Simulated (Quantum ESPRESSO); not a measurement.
# Band extrema and thermoelectric coefficients of SnO2, part 3 of 8

Aim: where do the bands of SnO2 have their extrema, how heavy are electrons and holes, and what Seebeck coefficient follows?

Quantum ESPRESSO 7.5; DFT PBEsol, scalar-relativistic, plane waves, GBRV ultrasoft pseudopotentials.

So far, gap on the ground-state mesh (eV): step 2 (a first look on a coarse mesh) 0.507; step 3 (relaxing the structure) 0.917. The relaxed cell has a = 5.100 Å (conventional setting).

## Step 4: Ground state

The self-consistent density of the unstrained cell, on which its band runs build.

scf.in reads:

```
&CONTROL
  calculation = 'scf'
  prefix      = 'x'
  outdir      = './tmp'
  pseudo_dir  = './pseudo'
  tprnfor     = .true.
  tstress     = .true.
/
&SYSTEM
  ibrav       = 0
  nat         = 12
  ntyp        = 2
  ecutwfc     = 45.0
  ecutrho     = 270.0
  occupations = 'fixed'
  nbnd        = 54
/
&ELECTRONS
  conv_thr         = 1.0d-12
  mixing_beta      = 0.7
  electron_maxstep = 100
/
ATOMIC_SPECIES
 Sn    118.7100  Sn.upf
 O      15.9990  O.upf
CELL_PARAMETERS angstrom
     5.100342929    0.000000000    0.000000000
     0.000000000    5.100342929    0.000000000
     0.000000000    0.000000000    5.100342929
ATOMIC_POSITIONS crystal
 Sn     0.000000000   0.500000000   0.500000000
 Sn     0.500000000   0.500000000   0.000000000
 Sn     0.500000000   0.000000000   0.500000000
 Sn     0.000000000   0.000000000   0.000000000
 O      0.339738287   0.160261713   0.839738287
 O      0.160261713   0.839738287   0.339738287
 O      0.839738287   0.339738287   0.160261713
 O      0.660261713   0.660261713   0.660261713
 O      0.339738287   0.339738287   0.339738287
 O      0.160261713   0.660261713   0.839738287
 O      0.839738287   0.160261713   0.660261713
 O      0.660261713   0.839738287   0.160261713
K_POINTS automatic
 6 6 6 0 0 0
```

Command:

```console
OMP_NUM_THREADS=1 mpirun -n 8 pw.x -nk 8 -in scf.in > scf.out
```

What it wrote:

```text
[banner, memory and clock lines left out]
Program PWSCF v.7.5

     Message from routine setup:
     using ibrav=0 with symmetry is DISCOURAGED, use correct ibrav instead

     G-vector sticks info

     bravais-lattice index     =            0
     lattice parameter (alat)  =       9.6383  a.u.
     unit-cell volume          =     895.3539 (a.u.)^3
     number of atoms/cell      =           12
     number of atomic types    =            2
     number of electrons       =       104.00
     number of Kohn-Sham states=           54
     kinetic-energy cutoff     =      45.0000  Ry
     charge density cutoff     =     270.0000  Ry
     scf convergence threshold =      1.0E-12
     mixing beta               =       0.7000
     number of iterations used =            8  plain     mixing
     Exchange-correlation= SLA  PW   PSX  PSC
                           (   1   4  10   8   0   0   0)

     celldm(1)=   9.638251  celldm(2)=   0.000000  celldm(3)=   0.000000
     celldm(4)=   0.000000  celldm(5)=   0.000000  celldm(6)=   0.000000

     crystal axes: (cart. coord. in units of alat)
               a(1) = (   1.000000   0.000000   0.000000 )
               a(2) = (   0.000000   1.000000   0.000000 )
               a(3) = (   0.000000   0.000000   1.000000 )

     reciprocal axes: (cart. coord. in units 2 pi/alat)
               b(1) = (  1.000000  0.000000  0.000000 )
               b(2) = (  0.000000  1.000000  0.000000 )
               b(3) = (  0.000000  0.000000  1.000000 )

     PseudoPot. # 1 for Sn read from file:
     ./pseudo/Sn.upf
     Pseudo is Ultrasoft + core correction, Zval = 14.0
     Using radial grid of  891 points,  6 beta functions with:
                l(1) =   0
                l(2) =   0
                l(3) =   1
                l(4) =   1
                l(5) =   2
                l(6) =   2
     Q(r) pseudized with  8 coefficients,  rinner =    1.350   1.350   1.350
                                                       1.350   1.350

     PseudoPot. # 2 for O  read from file:
     ./pseudo/O.upf
     Pseudo is Ultrasoft + core correction, Zval =  6.0
     Using radial grid of  737 points,  5 beta functions with:
                l(1) =   0
                l(2) =   0
                l(3) =   1
                l(4) =   1
                l(5) =   2
     Q(r) pseudized with  8 coefficients,  rinner =    0.900   0.900   0.900
                                                       0.900   0.900

     atomic species   valence    mass     pseudopotential
     Sn               14.00   118.71000     Sn( 1.00)
     O                 6.00    15.99900     O ( 1.00)

     24 Sym. Ops., with inversion, found (18 have fractional translation)

   Cartesian axes

     site n.     atom                  positions (alat units)
         1        Sn     tau(   1) = (   0.0000000   0.5000000   0.5000000  )
         2        Sn     tau(   2) = (   0.5000000   0.5000000   0.0000000  )
         3        Sn     tau(   3) = (   0.5000000   0.0000000   0.5000000  )
         4        Sn     tau(   4) = (   0.0000000   0.0000000   0.0000000  )
         5        O      tau(   5) = (   0.3397383   0.1602617   0.8397383  )
         6        O      tau(   6) = (   0.1602617   0.8397383   0.3397383  )
         7        O      tau(   7) = (   0.8397383   0.3397383   0.1602617  )
         8        O      tau(   8) = (   0.6602617   0.6602617   0.6602617  )
         9        O      tau(   9) = (   0.3397383   0.3397383   0.3397383  )
        10        O      tau(  10) = (   0.1602617   0.6602617   0.8397383  )
        11        O      tau(  11) = (   0.8397383   0.1602617   0.6602617  )
        12        O      tau(  12) = (   0.6602617   0.8397383   0.1602617  )

     number of k points=    24
                       cart. coord. in units 2pi/alat
        k(    1) = (   0.0000000   0.0000000   0.0000000), wk =   0.0092593
        k(    2) = (   0.0000000   0.0000000   0.1666667), wk =   0.0555556
        k(    3) = (   0.0000000   0.0000000   0.3333333), wk =   0.0555556
        k(    4) = (   0.0000000   0.0000000  -0.5000000), wk =   0.0277778
        k(    5) = (   0.0000000   0.1666667   0.1666667), wk =   0.1111111
        k(    6) = (   0.0000000   0.1666667   0.3333333), wk =   0.1111111
        k(    7) = (   0.0000000   0.1666667  -0.5000000), wk =   0.0555556
        k(    8) = (   0.0000000   0.3333333   0.3333333), wk =   0.1111111
        k(    9) = (   0.0000000   0.3333333  -0.5000000), wk =   0.0555556
        k(   10) = (   0.0000000  -0.5000000  -0.5000000), wk =   0.0277778
        k(   11) = (   0.1666667   0.1666667   0.1666667), wk =   0.0740741
        k(   12) = (   0.1666667   0.1666667   0.3333333), wk =   0.2222222
        k(   13) = (   0.1666667   0.1666667  -0.5000000), wk =   0.1111111
        k(   14) = (   0.1666667   0.3333333   0.3333333), wk =   0.2222222
        k(   15) = (   0.1666667   0.3333333  -0.5000000), wk =   0.1111111
        k(   16) = (   0.1666667  -0.5000000  -0.5000000), wk =   0.0555556
        k(   17) = (   0.3333333   0.3333333   0.3333333), wk =   0.0740741
        k(   18) = (   0.3333333   0.3333333  -0.5000000), wk =   0.1111111
        k(   19) = (   0.3333333  -0.5000000  -0.5000000), wk =   0.0555556
        k(   20) = (  -0.5000000  -0.5000000  -0.5000000), wk =   0.0092593
        k(   21) = (   0.0000000   0.3333333   0.1666667), wk =   0.1111111
        k(   22) = (   0.0000000  -0.5000000   0.1666667), wk =   0.0555556
        k(   23) = (   0.0000000  -0.5000000   0.3333333), wk =   0.0555556
        k(   24) = (  -0.1666667  -0.5000000   0.3333333), wk =   0.1111111

     Dense  grid:    67283 G-vectors     FFT dimensions: (  54,  54,  54)

     Smooth grid:    36377 G-vectors     FFT dimensions: (  48,  48,  48)

     Check: negative core charge=   -0.000003

     Initial potential from superposition of free atoms

     starting charge      99.9998, renormalised to     104.0000
     Starting wfcs are   68 randomized atomic wfcs

     per-process dynamical memory:    70.1 Mb

     Self-consistent Calculation

     iteration #  1     ecut=    45.00 Ry     beta= 0.70
     Davidson diagonalization with overlap
     ethr =  1.00E-02,  avg # of iterations =  2.0

     total energy              =    -892.24960942 Ry
     estimated scf accuracy    <       3.29071573 Ry

     iteration #  2     ecut=    45.00 Ry     beta= 0.70
     Davidson diagonalization with overlap
     ethr =  3.16E-03,  avg # of iterations =  3.7

     total energy              =    -893.26840098 Ry
     estimated scf accuracy    <       2.43480925 Ry

     iteration #  3     ecut=    45.00 Ry     beta= 0.70
[...]
estimated scf accuracy    <       0.00000028 Ry

     iteration #  9     ecut=    45.00 Ry     beta= 0.70
     Davidson diagonalization with overlap
     ethr =  2.54E-10,  avg # of iterations =  2.1

     total energy              =    -893.73998798 Ry
     estimated scf accuracy    <          1.9E-09 Ry

     iteration # 10     ecut=    45.00 Ry     beta= 0.70
     Davidson diagonalization with overlap
     ethr =  1.85E-12,  avg # of iterations =  6.9

     total energy              =    -893.73998799 Ry
     estimated scf accuracy    <          1.3E-09 Ry

     iteration # 11     ecut=    45.00 Ry     beta= 0.70
     Davidson diagonalization with overlap
     ethr =  1.27E-12,  avg # of iterations =  2.0

     total energy              =    -893.73998799 Ry
     estimated scf accuracy    <          1.2E-10 Ry

     iteration # 12     ecut=    45.00 Ry     beta= 0.70
     Davidson diagonalization with overlap
     ethr =  1.20E-13,  avg # of iterations =  4.0

     End of self-consistent calculation

          k = 0.0000 0.0000 0.0000 (  4553 PWs)   bands (ev):

   -10.1538 -10.1538 -10.1538  -9.3482  -9.3482  -9.3482  -9.2863  -9.2863
    -9.2556  -9.2119  -9.2119  -9.2119  -9.1432  -9.1432  -9.1432  -9.0626
    -9.0626  -9.0626  -9.0614  -9.0614  -8.2162  -6.4695  -6.4695  -6.4695
    -5.3979  -4.5172  -4.5172  -4.5172   3.4349   3.4349   3.4349   5.2887
     5.2887   5.2887   5.6990   5.6990   8.0272   8.0272   8.0272   8.5012
     8.5012   8.5012   8.8444   9.5831   9.5831   9.5831   9.9533   9.9533
    10.3611  10.5931  10.5931  10.5931  11.5880  16.7879

          k = 0.0000 0.0000 0.1667 (  4565 PWs)   bands (ev):

   -10.1202 -10.1177 -10.1109  -9.3907  -9.3772  -9.3629  -9.3411  -9.2862
    -9.2442  -9.2229  -9.2075  -9.2070  -9.1620  -9.1553  -9.1444  -9.0791
    -9.0704  -9.0687  -9.0645  -9.0644  -8.1401  -6.6409  -6.3395  -6.3088
    -5.3804  -4.6204  -4.5806  -4.5432   3.2433   3.3130   3.6796   5.3317
     5.3844   5.5455   5.6541   6.0727   7.7660   7.7868   8.0047   8.2290
     8.6273   8.6548   8.7332   9.5036   9.5797   9.6630   9.7826   9.9052
    10.2560  10.4569  10.5552  10.6125  12.3489  16.4221

          k = 0.0000 0.0000 0.3333 (  4572 PWs)   bands (ev):

   -10.0334 -10.0274  -9.9856  -9.5620  -9.5002  -9.4894  -9.3228  -9.2896
    -9.2366  -9.2196  -9.2073  -9.1981  -9.1651  -9.1618  -9.1432  -9.1051
    -9.0864  -9.0835  -9.0703  -9.0688  -7.9042  -7.0523  -6.0163  -5.9033
    -5.4101  -4.9316  -4.6944  -4.6140   2.9813   3.0711   4.3673   5.4290
[...]
10.0339  10.3987  10.5882  10.6479  13.5310  15.6463

          k = 0.0000 0.0000-0.5000 (  4524 PWs)   bands (ev):

[...]
10.1897  10.1897  10.6521  10.6521  14.6659  14.6659

          k = 0.0000 0.1667 0.1667 (  4593 PWs)   bands (ev):

[...]
10.0848  10.5018  10.5598  10.6363  12.8545  16.1651

          k = 0.0000 0.1667 0.3333 (  4575 PWs)   bands (ev):

[...]
10.0458  10.3886  10.6001  10.6713  13.8535  15.6965

          k = 0.0000 0.1667-0.5000 (  4540 PWs)   bands (ev):

[...]
10.2008  10.2008  10.6612  10.6612  14.8657  14.8657

          k = 0.0000 0.3333 0.3333 (  4558 PWs)   bands (ev):

[...]
10.1084  10.3769  10.5023  10.5240  14.5041  15.5706

          k = 0.0000 0.3333-0.5000 (  4564 PWs)   bands (ev):

[...]
10.2394  10.2394  10.5335  10.5335  15.2261  15.2261

          k = 0.0000-0.5000-0.5000 (  4540 PWs)   bands (ev):

[...]
10.3400  10.3400  10.3400  10.3400  15.5242  15.5242

          k = 0.1667 0.1667 0.1667 (  4566 PWs)   bands (ev):

[...]
10.0047  10.4742  10.6060  10.6060  13.2596  16.0755

          k = 0.1667 0.1667 0.3333 (  4562 PWs)   bands (ev):

[...]
10.0440  10.4307  10.4717  10.5944  14.1063  15.6730

          k = 0.1667 0.1667-0.5000 (  4562 PWs)   bands (ev):

[...]
10.2018  10.2018  10.5387  10.5387  14.9755  14.9755

          k = 0.1667 0.3333 0.3333 (  4546 PWs)   bands (ev):

[...]
10.0855  10.3594  10.3722  10.4816  14.7028  15.6650

          k = 0.1667 0.3333-0.5000 (  4574 PWs)   bands (ev):

[...]
10.2055  10.2055  10.4248  10.4248  15.3320  15.3321

          k = 0.1667-0.5000-0.5000 (  4576 PWs)   bands (ev):

[...]
10.2669  10.2669  10.2669  10.2669  15.6247  15.6247

          k = 0.3333 0.3333 0.3333 (  4548 PWs)   bands (ev):

[...]
k = 0.3333 0.3333-0.5000 (  4556 PWs)   bands (ev):

[...]
k = 0.3333-0.5000-0.5000 (  4568 PWs)   bands (ev):

[...]
k =-0.5000-0.5000-0.5000 (  4632 PWs)   bands (ev):

[...]
10.0137  10.0137  10.0137  10.0137  16.0328  16.0328

          k = 0.0000 0.3333 0.1667 (  4575 PWs)   bands (ev):

[...]
10.0439  10.4541  10.5158  10.5589  13.8225  15.5984

          k = 0.0000-0.5000 0.1667 (  4540 PWs)   bands (ev):

[...]
10.2083  10.2083  10.5372  10.5372  14.7851  14.7851

          k = 0.0000-0.5000 0.3333 (  4564 PWs)   bands (ev):

[...]
6.3218   6.3218   6.7044   6.7044   7.1131   7.1131   7.4818   7.4818
     8.7774   8.7774   8.8914   8.8914   9.4377   9.4377   9.5586   9.5586
    10.2725  10.2725  10.3988  10.3988  15.1238  15.1239

          k =-0.1667-0.5000 0.3333 (  4574 PWs)   bands (ev):

    -9.9567  -9.9567  -9.8158  -9.8158  -9.5650  -9.5650  -9.3408  -9.3408
    -9.2350  -9.2350  -9.2098  -9.2098  -9.1310  -9.1310  -9.1167  -9.1167
    -9.1040  -9.1040  -9.0871  -9.0871  -7.0345  -7.0345  -6.1186  -6.1186
    -5.3802  -5.3802  -4.8734  -4.8734   3.5952   3.5952   4.4675   4.4675
     6.4073   6.4073   6.5981   6.5981   7.0116   7.0116   7.5995   7.5995
     8.4850   8.4850   9.0440   9.0440   9.3787   9.3787   9.6458   9.6458
    10.2176  10.2176  10.3512  10.3512  15.2810  15.2811

     highest occupied, lowest unoccupied level (ev):    10.6713   11.5880

!    total energy              =    -893.73998799 Ry
     estimated scf accuracy    <          2.3E-13 Ry

     The total energy is the sum of the following terms:
     one-electron contribution =    -195.86734581 Ry
     hartree contribution      =     184.45915713 Ry
     xc contribution           =    -229.03423023 Ry
     ewald contribution        =    -653.29756907 Ry

     convergence has been achieved in  12 iterations

     Forces acting on atoms (cartesian axes, Ry/au):

     atom    1 type  1   force =    -0.00000000    0.00000000    0.00000000
     atom    2 type  1   force =     0.00000000   -0.00000000    0.00000000
     atom    3 type  1   force =     0.00000000   -0.00000000    0.00000000
     atom    4 type  1   force =     0.00000000    0.00000000    0.00000000
     atom    5 type  2   force =     0.00000067   -0.00000067    0.00000067
     atom    6 type  2   force =    -0.00000067    0.00000067    0.00000067
     atom    7 type  2   force =     0.00000067    0.00000067   -0.00000067
     atom    8 type  2   force =    -0.00000067   -0.00000067   -0.00000067
     atom    9 type  2   force =     0.00000067    0.00000067    0.00000067
     atom   10 type  2   force =    -0.00000067   -0.00000067    0.00000067
     atom   11 type  2   force =     0.00000067   -0.00000067   -0.00000067
     atom   12 type  2   force =    -0.00000067    0.00000067   -0.00000067

     Total force =     0.000003     Total SCF correction =     0.000000

     Computing stress (Cartesian axis) and pressure

          total   stress  (Ry/bohr**3)                   (kbar)     P=        3.62
   0.00002462   0.00000000   0.00000000            3.62        0.00        0.00
   0.00000000   0.00002462   0.00000000            0.00        3.62        0.00
   0.00000000   0.00000000   0.00002462            0.00        0.00        3.62

     XML data file, charge density, pseudopotentials, collected wavefunctions
```

The job ended after 28 s (8 MPI ranks of Arm Neoverse V2, shared host; peak memory 0.13 GiB).

At this level the gap is 0.92 eV on the k-mesh of the self-consistent run, which can miss the band edges.

[end of part 3 of 8]

[Launcher and loader lines and one remark on files are left out of these logs.]

[Logs are printed without paths, hosts, clocks, repeated set-up lines and the standing remarks that a program may print on its own settings, such as how far it seeks lower states.]

[Hosts, paths, dates, database ids (printed as entryN), source tags and the programs' standing remarks are cut or masked in the printed files.]
